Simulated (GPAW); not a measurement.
# Mg2Ge (Fm-3m): G0W0 with GPAW, start to end

Wanted: ground state, empty states, screening and self-energy for Mg2Ge (Fm-3m).

Main program and level: GPAW 26.7.0; LDA and many-body steps on it, plane waves.

The database entry behind the starting cell differs from later determinations by our own check (0.1 to 0.3 % short, probably kX units), so it need not match the best structure at ambient conditions.

## (1) Starting point

Symmetry: Fm-3m, No. 225, cubic system. The conventional cell has a = 6.378 Å, b = 6.378 Å, c = 6.378 Å, α = 90.00°, β = 90.00°, γ = 90.00°. Nearest to Mg lie 4 Ge at 2.76 Å. Ge has 8 Mg at 2.76 Å nearest. Farther neighbours are not listed.

Structure file:

```
Mg Ge
1.0
     0.00000    3.18900    3.18900
     3.18900    0.00000    3.18900
     3.18900    3.18900    0.00000
Mg Ge
2 1
Direct
  0.25000 0.25000 0.25000
  0.75000 0.75000 0.75000
  0.00000 0.00000 0.00000
```

The cell and positions come from the Crystallography Open Database and are kept as given unless a step says otherwise.

## (2) Ground state

This step: GPAW 26.7.0; DFT, LDA, plane waves, PAW.

The ground-state density comes first.

Contents of run.py:

```python
import json
import numpy as np
from gpaw.mpi import world
from ase import Atoms
from gpaw import GPAW, PW, FermiDirac

atoms = Atoms(['Mg', 'Mg', 'Ge'],
    cell=[[0.0000000000, 3.1890000000, 3.1890000000],
      [3.1890000000, 0.0000000000, 3.1890000000],
      [3.1890000000, 3.1890000000, 0.0000000000]],
    scaled_positions=[[0.2500000000, 0.2500000000, 0.2500000000],
      [0.7500000000, 0.7500000000, 0.7500000000],
      [0.0000000000, 0.0000000000, 0.0000000000]],
    pbc=(True, True, True))
calc = GPAW(mode=PW(450),
    xc='LDA',
    kpts={'size': (6, 6, 6), 'gamma': True},
    occupations=FermiDirac(0.001),
    nbands=-7,
    convergence={'density': 1e-6, 'bands': -3},
    maxiter=100,
    txt='gs.txt')
atoms.calc = calc
res = {'energy': atoms.get_potential_energy()}
kpts = calc.get_ibz_k_points()
res['kpts'] = kpts
res['eigenvalues'] = [calc.get_eigenvalues(kpt=k) for k in range(len(kpts))]
res['n_electrons'] = calc.get_number_of_electrons()
calc.write('gs.gpw')

if world.rank == 0:
    with open('result.json', 'w') as f:
        json.dump(res, f, default=lambda x: x.tolist())
```

On the command line:

```bash
mpirun -n 8 gpaw python run.py
```

Numbers of over 12 decimals in the logs are rounded to 6 here.

What it wrote:

```text
__  _  _
 | _ |_)|_||  |
 |__||  | ||/\| - 26.7.0

Input parameters:
  mode=PW(ecut=450.000000),
  convergence={'density': 1e-06, 'bands': -3},
  kpts=MonkhorstPack(size=(6, 6, 6), gamma=True),
  maxiter=100,
  nbands=-7,
  occupations=Occupations(name='fermi-dirac', width=0.001, fixmagmom=False),
  xc=XC(name='LDA')
  [... matrices ...]
Diagonalizing LCAO Hamiltonian
Converting LCAO to pw mode

                      Mg

            Mg

       Ge

Atoms  # Å, Bohr magnetons
|   | symbol |        x |        y |        z |    initial magnetic moments |
| 0 |     Mg | 1.594500 | 1.594500 | 1.594500 | ( 0.0000,  0.0000,  0.0000) |
| 1 |     Mg | 4.783500 | 4.783500 | 4.783500 | ( 0.0000,  0.0000,  0.0000) |
| 2 |     Ge | 0.000000 | 0.000000 | 0.000000 | ( 0.0000,  0.0000,  0.0000) |

Unit cell  # Å
| periodic |        x |        y |        z |  lengths |    angles |
|      yes | 0.000000 | 3.189000 | 3.189000 | 4.509927 | 60.000000 |
|      yes | 3.189000 | 0.000000 | 3.189000 | 4.509927 | 60.000000 |
|      yes | 3.189000 | 3.189000 | 0.000000 | 4.509927 | 60.000000 |

Number of symmetries: 48
Symmetry operations  # r_c * U_cc + t_c -> r_c
|    | kind |            matrix            |
|  0 |  σ   |  1, 0, 0,  1, 0,-1,  1,-1, 0 |
|  1 |  C2  |  1, 0, 0,  1,-1, 0,  1, 0,-1 |
|  2 |  E   |  1, 0, 0,  0, 1, 0,  0, 0, 1 |
|  3 |  σ   |  1, 0, 0,  0, 0, 1,  0, 1, 0 |
|  4 |  C4  |  1, 0,-1,  1, 0, 0,  1,-1, 0 |
|  5 |  S6  |  1, 0,-1,  1,-1, 0,  1, 0, 0 |
|  6 |  σ   |  1, 0,-1,  0, 1,-1,  0, 0,-1 |
|  7 |  C3  |  1, 0,-1,  0, 0,-1,  0, 1,-1 |
|  8 |  S6  |  1,-1, 0,  1, 0, 0,  1, 0,-1 |
|  9 |  C4  |  1,-1, 0,  1, 0,-1,  1, 0, 0 |
| 10 |  C3  |  1,-1, 0,  0,-1, 1,  0,-1, 0 |
| 11 |  σ   |  1,-1, 0,  0,-1, 0,  0,-1, 1 |
| 12 |  σ   |  0, 1, 0,  1, 0, 0,  0, 0, 1 |
| 13 |  C4  |  0, 1, 0,  0, 1,-1, -1, 1, 0 |
| 14 |  C3  |  0, 1, 0,  0, 0, 1,  1, 0, 0 |
| 15 |  S6  |  0, 1, 0, -1, 1, 0,  0, 1,-1 |
| 16 |  C2  |  0, 1,-1,  1, 0,-1,  0, 0,-1 |
| 17 |  σ   |  0, 1,-1,  0, 1, 0, -1, 1, 0 |
| 18 |  S4  |  0, 1,-1,  0, 0,-1,  1, 0,-1 |
| 19 |  C4  |  0, 1,-1, -1, 1, 0,  0, 1, 0 |
| 20 |  C3  |  0, 0, 1,  1, 0, 0,  0, 1, 0 |
| 21 |  σ   |  0, 0, 1,  0, 1, 0,  1, 0, 0 |
| 22 |  S6  |  0, 0, 1,  0,-1, 1, -1, 0, 1 |
| 23 |  C4  |  0, 0, 1, -1, 0, 1,  0,-1, 1 |
| 24 |  S4  |  0, 0,-1,  1, 0,-1,  0, 1,-1 |
| 25 |  C3  |  0, 0,-1,  0, 1,-1,  1, 0,-1 |
| 26 |  C2  |  0, 0,-1,  0,-1, 0, -1, 0, 0 |
| 27 |  S6  |  0, 0,-1, -1, 0, 0,  0,-1, 0 |
| 28 |  S4  |  0,-1, 1,  1,-1, 0,  0,-1, 0 |
| 29 |  C4  |  0,-1, 1,  0, 0, 1, -1, 0, 1 |
| 30 |  C2  |  0,-1, 1,  0,-1, 0,  1,-1, 0 |
| 31 |  σ   |  0,-1, 1, -1, 0, 1,  0, 0, 1 |
| 32 |  C3  |  0,-1, 0,  1,-1, 0,  0,-1, 1 |
| 33 |  S6  |  0,-1, 0,  0, 0,-1, -1, 0, 0 |
| 34 |  S4  |  0,-1, 0,  0,-1, 1,  1,-1, 0 |
| 35 |  C2  |  0,-1, 0, -1, 0, 0,  0, 0,-1 |
| 36 |  C2  | -1, 1, 0,  0, 1, 0,  0, 1,-1 |
| 37 |  S6  | -1, 1, 0,  0, 1,-1,  0, 1, 0 |
| 38 |  S4  | -1, 1, 0, -1, 0, 1, -1, 0, 0 |
| 39 |  C3  | -1, 1, 0, -1, 0, 0, -1, 0, 1 |
| 40 |  S6  | -1, 0, 1,  0, 0, 1,  0,-1, 1 |
| 41 |  C2  | -1, 0, 1,  0,-1, 1,  0, 0, 1 |
| 42 |  C3  | -1, 0, 1, -1, 1, 0, -1, 0, 0 |
| 43 |  S4  | -1, 0, 1, -1, 0, 0, -1, 1, 0 |
| 44 |  C2  | -1, 0, 0,  0, 0,-1,  0,-1, 0 |
| 45 |  i   | -1, 0, 0,  0,-1, 0,  0, 0,-1 |
| 46 |  σ   | -1, 0, 0, -1, 1, 0, -1, 0, 1 |
| 47 |  C2  | -1, 0, 0, -1, 0, 1, -1, 1, 0 |

BZ-sampling:
  Number of BZ points: 216
  Number of IBZ points: 16

  Monkhorst-Pack size: [6, 6, 6]
  Monkhorst-Pack shift: [0.083333, 0.083333, 0.083333]

K-points  # in reciprocal-cell coordinates
|     |                                coordinates |     weight |
|   0 | (  0.00000000,   0.00000000,   0.00000000) | 0.00462963 |
|   1 | (  0.16666667,   0.16666667,   0.00000000) | 0.02777778 |
|   2 | (  0.16666667,   0.16666667,   0.16666667) | 0.03703704 |
|   3 | (  0.33333333,   0.16666667,   0.16666667) | 0.05555556 |
|   4 | (  0.33333333,   0.33333333,  -0.33333333) | 0.05555556 |
|   5 | (  0.33333333,   0.33333333,   0.00000000) | 0.02777778 |
|   6 | (  0.33333333,   0.33333333,   0.16666667) | 0.11111111 |
|   7 | (  0.33333333,   0.33333333,   0.33333333) | 0.03703704 |
|   8 | (  0.50000000,   0.33333333,  -0.33333333) | 0.11111111 |
|   9 | (  0.50000000,   0.33333333,  -0.16666667) | 0.05555556 |
| ... |                                            |            |
|  15 | (  0.50000000,   0.50000000,   0.50000000) | 0.01851852 |

Plane wave coefficients: 1420
Cutoff: 450.000000 eV

Spin-components: 1 (collinear spins)
Bands:           19
Projectors:      15
Spin-degeneracy: 2
Datatype:        complex128

  Storage: CPU
  Wave functions: 6_863_104 bytes (857_888 per core)
  Projectors: 7_946_752 bytes (993_344 per core)
  [... matrices ...]
Parallelization:
  kpt:    8
  domain: 1
  band:   1

Density:
  Valence electrons: 24.0
  Components: 1
  Grid points: [24 24 24]
  Charge: 0.0  # |e|

Potential:
  Grid points: [24 24 24]

species:
  Mg:
    name:    Magnesium
    Z:       12.0
    valence: 10
    core:    2
    charge:  0.0  # [|e|]
    compensation charges:
      type: gauss
      rc: 0.33  # [Å]
      lmax: 2
    cutoffs:
      filter: 1.86  # [Å]
      core: 0.54  # [Å]
    projectors
    | kind |    occ | energy [eV] | rcut [Å] |
    |   2s |  2.000 |     -79.291 |    1.090 |
    |   3s |  2.000 |      -4.782 |    1.090 |
    |   2p |  6.000 |     -46.725 |    1.085 |
    |   3p |  0.000 |      -1.374 |    1.085 |
    |    d |        |       0.000 |    1.037 |

    Using partial waves for Mg as LCAO basis

  Ge:
    name:    Germanium
    Z:       32.0
    valence: 4
    core:    28
    charge:  0.0  # [|e|]
    compensation charges:
      type: gauss
      rc: 0.32  # [Å]
      lmax: 2
    cutoffs:
      filter: 1.77  # [Å]
      core: 3.42  # [Å]
    projectors
    | kind |    occ | energy [eV] | rcut [Å] |
    |   4s |  2.000 |     -11.940 |    1.005 |
    |   4p |  2.000 |      -4.047 |    1.005 |
    |    s |        |      15.272 |    1.005 |
    |    p |        |      23.164 |    1.005 |
    |    d |        |       0.000 |    1.005 |

    Using partial waves for Ge as LCAO basis

Reference energy: -67872.277748  # eV

eigensolver:
  PPCG
  Converge bands: -3
  niter=2

density mixing:
  MSR1-Mixer
  Pratt-step length: 0.05
  Maximum mixing coefficient: 0.75
  Old densities: 10
  SVD Regularization: 0.005
  Good broyden scale: 1.0
  Trust region scale: 1.0
  Backstep threshold: 4.0
  History deletion threshold: 6.0
  Fourier metric: weight=20.0, sigma=0.015

occupation numbers:
  Fermi-Dirac:
    width: 0.0010  # eV

poisson solver:
  ecut: 3600.000000  # eV

xc functional:
  name: None

Initialization done in: 1.614 s

convergence criteria:
- Maximum integral of absolute [dens]ity change: 1e-06 electrons / valence electron
- Maximum [total energy] change in last 3 cyles: 0.0005 eV / valence electron
- Maximum integral of absolute [eigenst]ate change: 4e-08 eV^2 / valence electron
maximum number of iterations: 100

SCF iterations
|iter     |     time |      energy | eigst |  dens |
|iter:   1|  |  -10.252673 | +0.38 |       |
|iter:   2|  |  -10.172051 | -1.65 | -1.15 |
|iter:   3|  |   -9.824240 | -1.54 | -1.19 |
|iter:   4|  |   -9.822366 | -3.33 | -1.85 |
|iter:   5|  |   -9.822180c| -4.06 | -2.31 |
|iter:   6|  |   -9.822182c| -6.07 | -3.60 |
|iter:   7|  |   -9.822182c| -7.20 | -4.03 |
|iter:   8|  |   -9.822182c| -7.51c| -4.98 |
|iter:   9|  |   -9.822182c| -8.55c| -6.08c|

Converged in 9 steps
SCF loop duration: 0.574 s (0.064 s/step)
Energy contributions relative to reference atoms: (reference = -67872.277748)
  [... matrices ...]
Energy contributions:
  Kinetic:          10.264184
  Coulomb:          -6.088058
  Zero:             -0.150004
  External:          0.000000
  Xc:              -13.848305
  Entropy:          -0.000000
  Spinorbit:         0.000000
  ----------------------------
  Free energy:      -9.822182
  Extrapolated:     -9.822182

dipole moment: (-20.921037, -20.921037, -20.921037)  # |e|*Ang

Fermi level: 4.416
Eigenvalues  # (at kpt = [0.000, 0.000, 0.000])
| band index |      eig [eV] | occ [0-2] |
|          0 |       -71.223 |     2.000 |
|        ... |               |           |
|          4 |       -38.671 |     2.000 |
|          5 |       -38.659 |     2.000 |
|          6 |       -38.659 |     2.000 |
|          7 |       -38.659 |     2.000 |
|          8 |        -5.451 |     2.000 |
|          9 |         4.334 |     2.000 |
|         10 |         4.334 |     2.000 |
|         11 |         4.334 |     2.000 |
|         12 |         5.261 |     0.000 |
|         13 |         7.115 |     0.000 |
|         14 |         7.115 |     0.000 |
|         15 |         7.115 |     0.000 |
|         16 |        10.294 |     0.000 |
|         17 |        11.360 |     0.000 |
|         18 |        11.360 |     0.000 |

Gap: 0.114 eV
Transition (v -> c):
  (s=0, k=0, n=11, [0.00, 0.00, 0.00]) -> (s=0, k=12, n=12, [0.50, 0.50, 0.00])
Direct/indirect transitions are different
Direct gap: 0.927 eV
Transition at: (s=0, k=0, n=11, [0.00, 0.00, 0.00])
# Writing to gs.gpw (mode='')
  [... matrices ...]
```

It took 3.7 s on 8 MPI ranks of AMD EPYC 9R45, shared host; peak memory 1.1 GiB; 27 s of CPU time.

Numbers from this step:

```
total energy               : -9.822 eV
gap                        : 0.1141 eV
k of the valence top       : 0, 0, 0
k of the conduction bottom : 0.5, 0.5, 0
least direct gap           : 0.9275 eV
```

The gap is indirect, with the least direct gap 0.81 eV higher.

## (3) Empty states on the mesh, 4×4×4 mesh, 280 bands

The sums over transitions need many empty states on a uniform mesh; this step solves for them.

Contents of run.py:

```python
import json
import numpy as np
from gpaw.mpi import world
from gpaw import GPAW

calc = GPAW('gs.gpw').fixed_density(kpts={'size': (4, 4, 4), 'gamma': True},
    parallel={'domain': 1, 'band': 1},
    txt='nscf.txt')
calc.diagonalize_full_hamiltonian(nbands=280)
calc.write('full.gpw', mode='all')
res = {}
kpts = calc.get_ibz_k_points()
res['kpts'] = kpts
res['eigenvalues'] = [calc.get_eigenvalues(kpt=k) for k in range(len(kpts))]
res['n_electrons'] = calc.get_number_of_electrons()

if world.rank == 0:
    with open('result.json', 'w') as f:
        json.dump(res, f, default=lambda x: x.tolist())
```

On the command line:

```bash
mpirun -n 8 gpaw python run.py
```

What it wrote:

```text
Diagonalizing LCAO Hamiltonian
Converting LCAO to pw mode
convergence criteria:
- Maximum integral of absolute [eigenst]ate change: 4e-08 eV^2 / valence electron
maximum number of iterations: 100

SCF iterations
|iter     |     time |      energy | eigst |  dens |
|iter:   1|  |             | +0.42 |       |
|iter:   2|  |             | -1.84 |       |
|iter:   3|  |             | -3.34 |       |
|iter:   4|  |             | -5.00 |       |
|iter:   5|  |             | -6.32 |       |
|iter:   6|  |             | -7.69c|       |
SCF steps: 6
  __  _  _
 | _ |_)|_||  |
 |__||  | ||/\| - 26.7.0

Input parameters:
  mode=PW(ecut=450.000000),
  convergence={'density': 1e-06, 'bands': -3},
  gpts=array([24, 24, 24]),
  kpts=MonkhorstPack(size=(4, 4, 4), gamma=True),
  maxiter=100,
  nbands=19,
  occupations=Occupations(name='fermi-dirac', width=0.001, fixmagmom=False),
  parallel={'domain': 1, 'band': 1},
  xc=XC(name='LDA')
Matrix size: 1411x1411
# Writing to full.gpw (mode='all')
  [... matrices ...]

timing:  # [seconds]
  Total: 1.490  # ━━━━━━━━━━━━━━━━━━━━━━━━━━━━━━━━━━━━━━━━━━━━━━━━━━━━━━━━━━━
```

Run time: 4.8 s. Hardware: 8 MPI ranks; peak memory 2.3 GiB.

Numbers from this step:

```yaml
gap: 0.1141 eV
k_of_the_valence_top: 0, 0, 0
k_of_the_conduction_bottom: 0.5, 0.5, 0
least_direct_gap: 0.9275 eV
k_points_computed: 8
lowest_point_of_the_top_converged_band_above_the_valence_top: 136.8408 eV
```

On this mesh the gap is 0.114 eV.

## (4) Screening and self-energy, 4×4×4 mesh, 270 bands, screening to 150 eV

Now the one-shot GW correction: screening in the RPA, then the self-energy of the levels asked for.

This step: G0W0 on LDA, plane waves, PAW.

Contents of run.py:

```python
import json
import numpy as np
from gpaw.mpi import world
from gpaw.response.g0w0 import G0W0

gw = G0W0('full.gpw',
    filename='gw',
    kpts=[0, 5],
    bands=(10, 14),
    ecut=150,
    nbands=270,
    integrate_gamma='WS',
    ppa=True)
gw.calculate()
res = {mode: {k: v for k, v in r.items() if k != 'sigma_eskwn'}
       for mode, r in gw.all_results.items()}

if world.rank == 0:
    with open('result.json', 'w') as f:
        json.dump(res, f, default=lambda x: x.tolist())
```

On the command line:

```bash
mpirun -n 8 gpaw python run.py
```

What it wrote:

```text
Using integrator: PointIntegrator
FrequencyGridDescriptor(from 0.000+0.000j to 0.000+27.211j eV, 2 points)
Nonperiodic BCs:  [False False False]
Using integrator: PointIntegrator
FrequencyGridDescriptor(from 0.000+0.000j to 0.000+27.211j eV, 2 points)
Nonperiodic BCs:  [False False False]
  ___  _ _ _
 |   || | | |
 | | || | | |
 |__ ||_____|
 |___|

BZ k-points: Symmetries present (total): 48

  [... matrices ...]
64 k-points: 4 x 4 x 4 Monkhorst-Pack grid + [1/8,1/8,1/8]
8 k-points in the irreducible part of the Brillouin zone
       k-points in crystal coordinates                weights
   0:     0.00000000    0.00000000    0.00000000          1/64
   1:     0.25000000    0.25000000    0.00000000          6/64
   2:     0.25000000    0.25000000    0.25000000          8/64
   3:     0.50000000    0.25000000   -0.25000000          6/64
   4:     0.50000000    0.25000000    0.25000000         12/64
   5:     0.50000000    0.50000000    0.00000000          3/64
   6:     0.50000000    0.50000000    0.25000000         24/64
   7:     0.50000000    0.50000000    0.50000000          4/64

Distributing spins, k-points and bands (1 x 2 x 4) over 8 processes
Number of blocks: 1

Quasi particle states:
k-points (IBZ indices): [0, 5]
Band range: (10, 14)
  [... matrices ...]
Computational parameters:
Plane wave cut-off: 150 eV
Number of bands: 270
Coulomb cutoff: None
Broadening: 0.1 eV

fxc modes: GW
Kernel: RPA
Using Godby-Needs plasmon-pole approximation:
  Fitting energy: i*E0, E0 = 1.000 Hartree
Summing all q:

Calculating screened Coulomb potential
No Coulomb truncation
FrequencyGridDescriptor(from 0.000+0.000j to 0.000+27.211j eV, 2 points)
Removing empty qpoint cache files...

Calculating chi0 body with:
    Ground state adapter containing:
    Number of spins: 1
    Number of kpoints: 64
    Number of irreducible kpoints: 8
    Number of completely occupied states: 12
    Number of partially occupied states: 12
    Occupied states memory: 2.53125 M / cpu

    Linear response parametrization:
    q_c: [0.0, 0.0, 0.0]
    Number of frequency points: 2
    Planewave cutoff: 150.0
    Number of bands: 270
    Number of planewaves: 283
    Broadening (eta): 1e-06
    comm.size: 8
    kncomm.size: 8
    blockcomm.size: 1

    Memory estimate of potentially large arrays:
        chi0_wGG: 2.444122 M / cpu
Integrating chi0 body.

Symmetries of q_c:
    Direct symmetries (Uq -> q): 48
    Indirect symmetries (TUq -> q): 0
In total 48 allowed symmetries.

  [... matrices ...]
8 groups of equivalent kpoints. 87.5% reduction.

Integral kind: response function
Integrating chi0 head and wings.

Symmetries of q_c:
    Direct symmetries (Uq -> q): 48
    Indirect symmetries (TUq -> q): 0
In total 48 allowed symmetries.

  [... matrices ...]
8 groups of equivalent kpoints. 87.5% reduction.

Integral kind: response function wings

Calculating chi0 body with:
    Ground state adapter containing:
    Number of spins: 1
    Number of kpoints: 64
    Number of irreducible kpoints: 8
    Number of completely occupied states: 12
    Number of partially occupied states: 12
    Occupied states memory: 2.53125 M / cpu

    Linear response parametrization:
[... the further q-points ...]

Results:
f:      Occupation numbers
eps:     KS-eigenvalues [eV]
vxc:     KS vxc [eV]
exx:     Exact exchange [eV]
sigma:   Self-energies [eV]
dsigma:  Self-energy derivatives
Z:       Renormalization factors
qp:      QP-energies [eV]

k-point 0 (0): (0.000, 0.000, 0.000)                GW
band       f     eps     vxc     exx   sigma  dsigma       Z      qp
                                                                   GW
  10   1.000   4.334 -12.118 -13.069   0.566  -0.298   0.771   4.037
  11   1.000   4.334 -12.118 -13.069   0.566  -0.298   0.771   4.037
  12   0.000   5.261 -12.528  -8.254  -3.628  -0.284   0.779   5.765
  13   0.000   7.115 -10.413  -6.189  -4.057  -0.297   0.771   7.243

k-point 1 (5): (0.500, 0.500, 0.000)                GW
band       f     eps     vxc     exx   sigma  dsigma       Z      qp
                                                                   GW
  10   1.000   2.319 -11.236 -13.103   1.323  -0.323   0.756   1.908
  11   1.000   2.319 -11.236 -13.103   1.323  -0.323   0.756   1.908
  12   0.000   4.448  -8.559  -5.051  -3.493  -0.276   0.784   4.460
  13   0.000   4.790 -10.361  -6.619  -3.547  -0.288   0.776   4.942
```

Wall time 50 s (8 MPI ranks); peak memory 2.6 GiB.

This step gave:

```yaml
g0w0_gap_on_the_points_computed: 0.4225 eV
least_direct_g0w0_gap_on_the_computed_points: 1.728 eV
z_at_the_valence_top: 0.7706
z_at_the_conduction_bottom: 0.7835
starting_gap_on_the_mesh: 0.1141 eV
k_of_the_valence_top: 0, 0, 0
k_of_the_conduction_bottom: 0.5, 0.5, 0
```

The gap on the mesh goes from 0.11 eV to 0.42 eV, a correction of +0.31 eV.

Limits: finite bands, cutoff and mesh; no spin-orbit coupling; coarse k mesh. v1 is the top filled band, c1 the lowest empty one. The levels before and after the correction (eV, zero at the valence-band top of each column):

|  | conduction bottom | valence top |
| --- | --- | --- |
| Kohn-Sham | 0.11 | 0.00 |
| G0W0 | 0.42 | 0.00 |

|  | level | energy (eV) |
| --- | --- | --- |
| Kohn-Sham | Γ v2-v1 | 0.000 |
| Kohn-Sham | Γ c1 | 0.927 |
| Kohn-Sham | Γ c2 | 2.781 |
| Kohn-Sham | (0.5 0.5 0) v2-v1 | -2.015 |
| Kohn-Sham | (0.5 0.5 0) c1 | 0.114 |
| Kohn-Sham | (0.5 0.5 0) c2 | 0.456 |
| G0W0 | Γ v2-v1 | 0.000 |
| G0W0 | Γ c1 | 1.728 |
| G0W0 | Γ c2 | 3.206 |
| G0W0 | (0.5 0.5 0) v2-v1 | -2.129 |
| G0W0 | (0.5 0.5 0) c1 | 0.423 |
| G0W0 | (0.5 0.5 0) c2 | 0.905 |

## (5) Where the time went

Times are wall times on 8 MPI ranks of AMD EPYC 9R45, shared host, good to a factor of about two.

| step | time | share | memory (GiB) |
| --- | --- | --- | --- |
| ground state | 3.7 s | 6 % | 1.1 |
| empty states on the mesh | 4.8 s | 8 % | 2.3 |
| screening and self-energy | 50 s | 85 % | 2.6 |

## (6) Outcome

| Property | Result |
| --- | --- |
| LDA gap | 0.11 eV, indirect |
| G0W0 gap on the mesh | 0.42 eV |
| GW settings | 4×4×4 mesh, 270 bands, screening to 150 eV, Godby-Needs plasmon pole |
| known limits | not at the basis limit; no spin-orbit coupling; coarse k mesh |

G0W0 moves the gap on the mesh from 0.11 eV to 0.42 eV (+0.31 eV), with Z of 0.77 and 0.78 at the edges. Only 2 of the mesh's irreducible points were corrected, so a valley elsewhere could overtake. The dearest step here is «screening and self-energy». Bands and cutoff are finite, so the gap is not at the basis limit. The miss can reach some tenths of an eV and take either sign; the mesh is an error of its own. These stock PAW sets were not made for GW; the filled d or f shell of Ge lies in the frozen core, which bears on start and correction. In the G0W0 run levels were corrected at 2 k points alone, so a gap called «on the mesh» is the least over those, and an edge elsewhere would be missed. The 4×4×4 mesh is coarse for this cell, which bears on the long-range parts of exchange and screening. The many-body steps are scalar-relativistic: spin-orbit coupling is not in them.

[Paths, hosts, dates, memory and timing lines, banners, echoed tables and standing remarks are left out of the program output.]

[Logs are printed without paths, hosts, clocks, repeated set-up lines and the standing remarks that a program may print on its own settings, such as how far it seeks lower states.]

[Runs of the session that timed out or met a known fault of the program may be left out.]

[Hosts, paths, dates, database ids (printed as entryN), source tags and the programs' standing remarks are cut or masked in the printed files.]
